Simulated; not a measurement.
**Quasiparticle gap of Te2Mo (layers cut from the bulk crystal)**

Wanted: the fundamental gap of Te2Mo (layers cut from the bulk crystal) with a many-body correction, and what it costs.

Method: PBEsol, then G0W0 on it, plane waves, PAW.

**1. The structure**

The cell holds 3 atoms: 2 Te and 1 Mo. Its edges and angles: a = 3.518 Å, b = 3.518 Å, c = 34.400 Å, α = 90.0°, β = 90.0°, γ = 120.0°. It derives from Te2Mo. Vacuum lies along c.

The start is a generated structure, not a measured one. At the settings of the band run the largest force is still 0.09 eV/Å. Spin-orbit coupling is left out unless a step names it. The default PAW set here is soft_2. Its files were made with PBE. The Coulomb interaction is cut off across the vacuum.

**2. Relaxing the structure**

Gaps follow bond lengths, so the structure is brought to rest first.

This step: DFT, PBEsol-D3(BJ), plane waves, PAW.

The input, input.yaml:

```yaml
crystal:
  lattice:
    - [3.5182, 0.0, 0.0]
    - [-1.7591, 3.0468505756, 0.0]
    - [0.0, 0.0, 34.4]
  atoms:
    - { symbol: Te, position: [0.33333333, 0.66666667, 0.4475989993] }
    - { symbol: Mo, position: [0.66666667, 0.33333333, 0.5] }
    - { symbol: Te, position: [0.33333333, 0.66666667, 0.5524010007] }
  periodic: [true, true, false]
kpoints:
  mp_grid: { grid: [9, 9, 1] }
hamiltonian:
  xc: pbesol
  dispersion: d3bj
scf:
  occupations: { method: fermi_dirac, width: 0.02 }
relax:
  f_tol: 0.01
  max_steps: 100
  cell: {}
```

Run with:

```console
$ dft run input.yaml --threads 32 --pin off --max-ram 129024MiB --backend cuda --events-out ev --progress --plain --runs-dir out --devices 1 --max-vram 157GiB  # rebuilt from the run's record
```

Numbers of over 12 decimals in the logs are rounded to 6 here.

Log:

```text
The last accepted step is kept in <dir> (removed where the run ends without a failure and the disk answers)
GPUs: using 1 of 1 available (devices: 1).
Engine: dft, aarch64-unknown-linux-gnu
Pseudopotentials: kind: paw
Pseudopotential: Te, paw, valence charge 16, recommended cutoff 420 eV (normal), Te.paw
Pseudopotential: Mo, paw, valence charge 14, recommended cutoff 420 eV (normal), Mo.paw
Functional definition: PBEsol
  exchange = pbesol_x
  correlation = pbesol_c
[...]
Crystal: 3 atoms, lattice volume = 368.748 Å³
Basis set: ecut = 420 eV, 7177 PW (Γ), exchange–correlation on 48×48×480 points (8 copies of the dense FFT grid, shifted against one another)
Bands: 28, of which v1, the nominal top of the filled ones, is band 23 counted from 1 (22 counted from 0)
Symmetry: 12 space group operations
Space group: P-6m2 (ITA 187), of the structure as read, at distance tolerance 7.2e-5 Å
k-points: 12 of 81 (time reversal used)
Non-local potential: Te, projectors of the file, l = 0: 2, l = 1: 2, l = 2: 2, l = 3: 2
Non-local potential: Mo, projectors of the file, l = 0: 3, l = 1: 2, l = 2: 2, l = 3: 1
PAW form: soft (Blöchl's): semilocal exchange-correlation on the pseudo side does not see the compensation charge
PAW frozen core: Te, regenerated for the run's functional, and the local potential with it (the file was generated under x = pbe(κ = 0.804, μ = 0.219515), c = pbe(β = 0.066725))
PAW frozen core: Mo, regenerated for the run's functional, and the local potential with it (the file was generated under x = pbe(κ = 0.804, μ = 0.219515), c = pbe(β = 0.066725))
PAW one-centre angular grid: Te, 590 points (default); XC on 64 Gauss nodes
PAW one-centre angular grid: Mo, 590 points (default); XC on 64 Gauss nodes
Initial density: superposition of atomic densities (neutral atoms: chi_scale 0, normalization atom), corrected by the library's trained network
Initial wavefunctions: pseudopotential atomic-orbital guess
[...]
Functional: x = pbesol(κ = 0.804, μ = 0.123457), c = pbesol(β = 0.046)
SCF iter   1: F=—  HF=-18702.303904 eV  |F-HF|=—  |Δ(HF+E_count)|=         —  Δρ=2.56e-3  dr2=1.28e-2  ethr=1.77e-3  ⟨swp⟩=18.1  Hψ=2632  notcnv=0
preconditioner: auto → Resta (q_TF=auto, 1.929 Å⁻¹)  ε∞=2.3  [insulator: Δε(μ)=1.170 eV  Ē_g=7.314 eV  σ=0.020 eV  W_gap=1.00  n_scr=20 (ndim 8)  ℏωp=8.2 eV  f_vac=0.773  D(μ)=0.00/eV (n_scr^D=0)  ε∞_Penn≈2.3  vacuum switching on, ρ_ref=3.9e-3 e/Å³]
SCF iter   2: F=—  HF=-18702.303732 eV  |F-HF|=—  |Δ(HF+E_count)|=   1.72e-4  Δρ=1.38e-3  dr2=9.27e-3  ethr=2.78e-5  ⟨swp⟩=3.8  Hψ=895  notcnv=0  defer=12
[...]
SCF iter   8: F=-18702.305356 eV  HF=-18702.305356 eV  |F-HF|=2.46e-8  |Δ(HF+E_count)|=   3.53e-7  Δρ=1.27e-6  dr2=6.93e-9  ethr=2.17e-10  ⟨swp⟩=7.2  Hψ=1520  notcnv=0
SCF 1 converged in 8 iterations: F = -18702.305356 eV  dr2 = 6.93e-9
  greatest PAW one-centre occupation: 0.999 electrons in one spin orbital (limit 2), on the Mo atom at site 1 (counted from 0), in its partial waves of l = 0
relax step   1: F+E_penalty+E_count = -18702.30535636 eV  Δ(F+E_penalty+E_count) = +0.000e0 eV  max|allowed force component| = 2.173e-1 eV/Å  Δτ_max = 0.0000 Å  P = -2.716 N/m  Ω = 368.748 Å³  fix = [c, alpha, beta]  reactions: c -0.000 N/m  (8 SCF iters, dr2 threshold 1.00e-7 eV, accepted)
[...]
relax step   2: F+E_penalty+E_count = -18702.32478568 eV  Δ(F+E_penalty+E_count) = -1.943e-2 eV  max|allowed force component| = 5.025e-1 eV/Å  Δτ_max = 0.0150 Å  P = +1.537 N/m  Ω = 350.766 Å³  energy of the carried Pulay correction = +7.006e-4 eV  fix = [c, alpha, beta]  reactions: c +0.000 N/m  (8 SCF iters, dr2 threshold 3.00e-7 eV, accepted)
[...]
relax step   3: F+E_penalty+E_count = -18702.33877561 eV  Δ(F+E_penalty+E_count) = -1.399e-2 eV  max|allowed force component| = 1.784e-1 eV/Å  Δτ_max = 0.0464 Å  P = +0.110 N/m  Ω = 350.485 Å³  energy of the carried Pulay correction = +7.119e-4 eV  fix = [c, alpha, beta]  reactions: c +0.000 N/m  (6 SCF iters, dr2 threshold 3.00e-7 eV, accepted)
[...]
relax step   4: F+E_penalty+E_count = -18702.34212683 eV  Δ(F+E_penalty+E_count) = -3.351e-3 eV  max|allowed force component| = 7.941e-3 eV/Å  Δτ_max = 0.0190 Å  P = -0.125 N/m  Ω = 354.079 Å³  energy of the carried Pulay correction = +5.689e-4 eV  fix = [c, alpha, beta]  reactions: c -0.000 N/m  (6 SCF iters, dr2 threshold 3.00e-7 eV, accepted)
[...]
relax step   5: F+E_penalty+E_count = -18702.34222223 eV  Δ(F+E_penalty+E_count) = -9.540e-5 eV  max|allowed force component| = 9.564e-4 eV/Å  Δτ_max = 0.0007 Å  P = +0.004 N/m  Ω = 353.408 Å³  energy of the carried Pulay correction = +5.955e-4 eV  fix = [c, alpha, beta]  reactions: c +0.000 N/m  (5 SCF iters, dr2 threshold 2.12e-8 eV, accepted)
[...]
relax step   6: F+E_penalty+E_count = -18702.34162549 eV  Δ(F+E_penalty+E_count) = +5.967e-4 eV  max|allowed force component| = 1.071e-3 eV/Å  Δτ_max = 0.0000 Å  P = +0.005 N/m  Ω = 353.408 Å³  fix = [c, alpha, beta]  reactions: c +0.000 N/m  stress off target by 4.61e-3 N/m on what of the cell is left free  SCF on the basis re-selected at this cell (its energy is not comparable with the rows above)  (7 SCF iters)
basis re-selected at this cell: Δ(F+E_penalty+E_count) = +5.967e-4 eV, ΔP = +0.000 N/m vs the last step (what re-selecting the basis moved, of the pressure what is left beyond the Pulay correction that the steps carried, after the strain that the cell walked since its last selection, with what the two solves' SCF thresholds leave and, on support functions, any second-order correction that the steps lacked; it is no m [...]
SCF converged after 7 iterations
Free energy (F): -18702.341625 eV
Harris-Foulkes:  -18702.341625 eV  (|F-HF|=5.09e-11)
Internal energy: -18702.341625 eV  (E = F + TS)
E sigma→0 (E₀):  -18702.341625 eV
Fermi energy:    -4.250899 eV
--- Per-component energies (eV) ---
  E_band       = -1361.451392
  E_kinetic    = 807.215636
  E_local      = -129099.711201  (includes V_loc(G=0)·N_el)
  E_nonlocal   = -469.476773
  E_hartree    = 64373.372186
  E_xc         = -430.795910
  E_vxc        = -438.980836  (∫ρ·V_xc dr)
  E_paw        = -12314.450189  (= ΣΔE_a)
  E_vpaw       = -907.242081  (= ΣTr[D̂ρ^β])
  E_aug_tail   = -0.000308  (compensation charges beyond the density's cutoff)
  E_ewald      = 58431.625062
  E_disp       = -1.079057  (pairwise vdW)
  E_core_change = 0.958930  (= ΣΔE_core)
  E_smearing   = -0.000000  (= −TS)
  E_closure    = 0.000000  (closes the sum)
  Σ components = -18702.341625   (vs F -18702.341625, Δ=0.00e0)
--- Forces (eV/Å), atoms counted from 1 ---
  atom   1  Te     0.00000000     0.00000000    -0.00107121
  atom   2  Mo     0.00000000    -0.00000000     0.00000000
  atom   3  Te     0.00000000     0.00000000     0.00107121
  max |Σ_I F_I| component: 1.85e-17 eV/Å
--- 2D stress c σ (N/m, compression-positive) ---
        0.004612      -0.000000       0.000000
        0.000000       0.004612       0.000000
        0.000000       0.000000       0.000000
  P = ½ c Tr σ = 0.0046 N/m
--- Band table (eV; the first three rows and the last of 12) ---
[... rows of the band table ...]
  ° read free of the cell's end (the report's vacuum.weakly_bound_levels)
--- Relaxed structure (5 steps of the walk, 5 accepted, 1 SCFs on fresh bases) ---
  F+E_penalty+E_count = -18702.34162549 eV   max|allowed force component| = 1.071e-3 eV/Å   (the final SCF, on the basis selected at the relaxed cell)
  cell:  # Å, volume = 353.4082 Å³
    - [3.444243, -8.21090781029746e-18, 0.0]
    - [-1.722121, 2.982802, 0.0]
    - [0.0, 0.0, 34.4]
  atoms:
    - { symbol: Te, position: [0.333333, 0.666667, 0.447219] }
    - { symbol: Mo, position: [0.666667, 0.333333, 0.500000] }
    - { symbol: Te, position: [0.333333, 0.666667, 0.552781] }
```

Wall time 2.8 s (1 × NVIDIA GB200 with 32 threads of Arm Neoverse V2, shared host); peak memory 1.2 GiB.

Step by step:

```csv
step,energy less that of the first step (eV),largest force component (eV/Å),volume (Å³)
1,0.0000,0.2173,368.75
2,-0.0194,0.5025,350.77
3,-0.0334,0.1784,350.48
4,-0.0368,0.0079,354.08
5,-0.0369,0.0010,353.41
6*,-0.0363,0.0011,353.41
```

Relaxation steps marked * repeat the geometry before them on a plane-wave basis chosen anew for their cell, so energy and pressure can jump there.

The run keeps the 12 symmetry operations that it works with, so distortions that break them were not tested.

```csv
cell as run,before,after,change
a (Å),3.518,3.444,-2.1 %
b (Å),3.518,3.444,-2.1 %
```

The atoms that moved most (Å, along periodic axes as changes of fractional coordinates times the final cell, across vacuum about the mean position):

```csv
atom,dx,dy,dz,length
Te1,0.000,0.000,-0.013,0.013
Te3,0.000,0.000,0.013,0.013
```

Final coordinates:

```cif
data_structure
_symmetry_space_group_name_H-M 'P 1'
_symmetry_Int_Tables_number 1
_cell_length_a 3.4442
_cell_length_b 3.4442
_cell_length_c 34.4000
_cell_angle_alpha 90.000
_cell_angle_beta 90.000
_cell_angle_gamma 120.000
_cell_volume 353.41
loop_
_atom_site_label
_atom_site_type_symbol
_atom_site_fract_x
_atom_site_fract_y
_atom_site_fract_z
_atom_site_occupancy
Te1 Te 0.33333 0.66667 0.44722 1
Mo2 Mo 0.66667 0.33333 0.50000 1
Te3 Te 0.33333 0.66667 0.55278 1
```

**3. The PBEsol band structure**

The cheap functional maps the bands first; the places of the edges decide which points the dearer methods must see.

This step: DFT, PBEsol, plane waves, PAW.

The cell differs from the one that the last finished run ended in (c 34.400 → 30.500 Å).

The input, input.yaml:

```yaml
crystal:
  lattice:
    - [3.4442427173, 0.0, 0.0]
    - [-1.7221213586, 2.98280169, 0.0]
    - [0.0, 0.0, 30.5]
  atoms:
    - { symbol: Te, position: [0.3333333333, 0.6666666667, 0.4404695171] }
    - { symbol: Mo, position: [0.6666666667, 0.3333333333, 0.5] }
    - { symbol: Te, position: [0.3333333333, 0.6666666667, 0.5595304829] }
  periodic: [true, true, false]
kpoints:
  mp_grid: { grid: [6, 6, 1] }
  band_path:
    path:
      - [0, 0, 0]
      - [0.5, 0, 0]
      - [0.3333333333333, 0.3333333333333, 0]
      - [0, 0, 0]
    npoints: 6
hamiltonian:
  xc: pbesol
scf:
  occupations: { method: fermi_dirac, width: 0.02 }
  n_extra_bands: 5
output:
  eigenvalues: true
  forces: true
  stress: true
```

Log:

```text
[...]
GPUs: using 1 of 1 available (devices: 1).
[...]
device memory: the entry about to start is reckoned to put 9.3 GiB on a device that reports 182.5 GiB free (of which the cap on the GPU budget leaves the run 157.0 GiB)
GPU FFT provider: cuFFT
GPU libraries: cuBLAS 13.8.1, cuFFT 12.4.0, cuSOLVER 12.3.2
GPU matrix products: emulated (plane waves: as basis.precision tells), large ones in fixed point in workspaces of 1.00 GiB
Crystal: 3 atoms, lattice volume = 313.342 Å³
Basis set: ecut = 420 eV, 6089 PW (Γ), exchange–correlation on 48×48×432 points (8 copies of the dense FFT grid, shifted against one another)
Bands: 28, of which v1, the nominal top of the filled ones, is band 23 counted from 1 (22 counted from 0)
Symmetry: 12 space group operations
[...]
k-points: 7 of 36 (time reversal used)
[...]
GPU buffer pool allocated for 124416 grid points (all kernels)
GPU transforms: local potential and band sums: pruned to the plane-wave sphere, on 24×24×216
[...]
SCF iter   1: F=—  HF=-18701.262164 eV  |F-HF|=—  |Δ(HF+E_count)|=         —  Δρ=2.94e-3  dr2=1.64e-2  ethr=1.77e-3  ⟨swp⟩=17.1  Hψ=1507  notcnv=0
[...]
SCF iter   7: F=-18701.261047 eV  HF=-18701.261047 eV  |F-HF|=5.51e-8  |Δ(HF+E_count)|=   1.78e-6  Δρ=3.24e-6  dr2=4.52e-8  ethr=2.17e-10  ⟨swp⟩=16.3  Hψ=1317  notcnv=0
SCF 1 converged in 7 iterations: F = -18701.261047 eV  dr2 = 4.52e-8
[...]
NSCF: frozen V_eff on 19 k-points, pencils in batches of 32, up to order 124
SCF converged after 7 iterations
Free energy (F): -18701.261047 eV
[...]
Internal energy: -18701.261047 eV  (E = F + TS)
E sigma→0 (E₀):  -18701.261047 eV
Fermi energy:    -4.260688 eV
[...]
--- Forces (eV/Å), atoms counted from 1 ---
  atom   1  Te    -0.00000000    -0.00000000    -0.08864858
  atom   2  Mo    -0.00000000     0.00000000     0.00000000
  atom   3  Te    -0.00000000    -0.00000000     0.08864858
  max |Σ_I F_I| component: 2.31e-17 eV/Å
--- 2D stress c σ (N/m, compression-positive) ---
        1.757245       0.000000       0.000000
        0.000000       1.757245       0.000000
        0.000000       0.000000       0.000000
  P = ½ c Tr σ = 1.7572 N/m
--- Band table (eV; the first three rows and the last of 7) ---
[... rows of the band table ...]
  ° read free of the cell's end (the report's vacuum.weakly_bound_levels)
```

The job ended after 1.6 s (1 × NVIDIA GB200 with 32 threads; peak memory 1.2 GiB).

In the SCF lines HF is the Harris–Foulkes energy and dr2 the Hartree energy of the density residual, in eV; the loop may stop once dr2 is under the threshold and the program's other checks hold. Hψ counts applications of the Hamiltonian.

This step gave:

| Property | Result |
| --- | --- |
| filled bands | 23 |
| gap | 1.271 eV |
| valence top at | K |
| conduction bottom at | k = (0.167, 0.167, 0.000) |
| least direct gap | 1.320 eV |
| cell height | 30.50 Å |
| thickness between outer atoms | 3.631 Å |
| ionisation potential (top face) | 4.885 eV |
| electron affinity (top face) | 3.614 eV |

The gap is indirect, with the least direct gap 0.05 eV higher.

Electronic bands along the path, in eV, zero at the top of the highest nominally filled band:

```csv
point,band 20,band 21,band 22,band 23,band 24,band 25,band 26,band 27
Γ,-1.57,-0.76,-0.76,-0.71,3.43,3.43,3.73,3.73
halfway,-1.63,-1.26,-0.92,-0.86,1.50,2.37,2.38,3.80
M,-2.29,-1.81,-0.83,-0.09,1.65,1.89,3.41,3.89
halfway,-2.80,-2.15,-1.76,-0.17,1.59,2.24,2.43,3.90
K,-3.18,-2.94,-1.85,0.00,1.32,1.77,2.78,4.42
halfway,-2.58,-1.52,-0.85,-0.53,1.27,2.00,2.08,3.61
Γ,-1.57,-0.76,-0.76,-0.71,3.43,3.43,3.73,3.73
```

The electronic bands as a text plot (rows in eV, shown from -4.0 to 3.5 only):

```
    3.3 |+++++          ++++++++                           ++++++
    3.0 |  +++++++              ++                         ++++
    2.7 |            +++              +++++            ++++++++
    2.4 |     +++++++             ++++     ++++
    2.1 |     ++++   +++        ++++++         ++++++++++++
    1.8 |               ++++++++++    +++++++++        ++++
    1.5 |         ++++++          +++++++++++++++++
    1.1 |                                          ++++
    0.8 |
    0.5 |
    0.2 |
   -0.1 |               ***********************
   -0.4 |            ***                       ********
   -0.7 |************       **                     **************
   -1.1 |  ***    **********  **                           ****
   -1.4 |  **********           **             ****************
   -1.7 |*****    **********************   ****        ****    **
   -2.0 |            ***          **    ***                ****
   -2.3 |     ****      ********               ****
   -2.6 |                       **  **             ********
   -2.9 |                         *****************
   -3.3 |         ***           ****  *****************
   -3.6 |            ***********    **
   -3.9 |                             *****
         Γ                   M           K                      Γ
```

[end of part 1 of 2]

[Paths, hosts, dates, memory and timing lines, banners, echoed tables and standing remarks are left out of the program output.]

[Logs are printed without paths, hosts, clocks, repeated set-up lines and the standing remarks that a program may print on its own settings, such as how far it seeks lower states.]

[Runs of the session that timed out or met a known fault of the program may be left out.]

[Cells called generated may have been cut or substituted from an entry of the Crystallography Open Database or the Materials Project.]

[Hosts, paths, dates, database ids (printed as entryN), source tags and the programs' standing remarks are cut or masked in the printed files.]
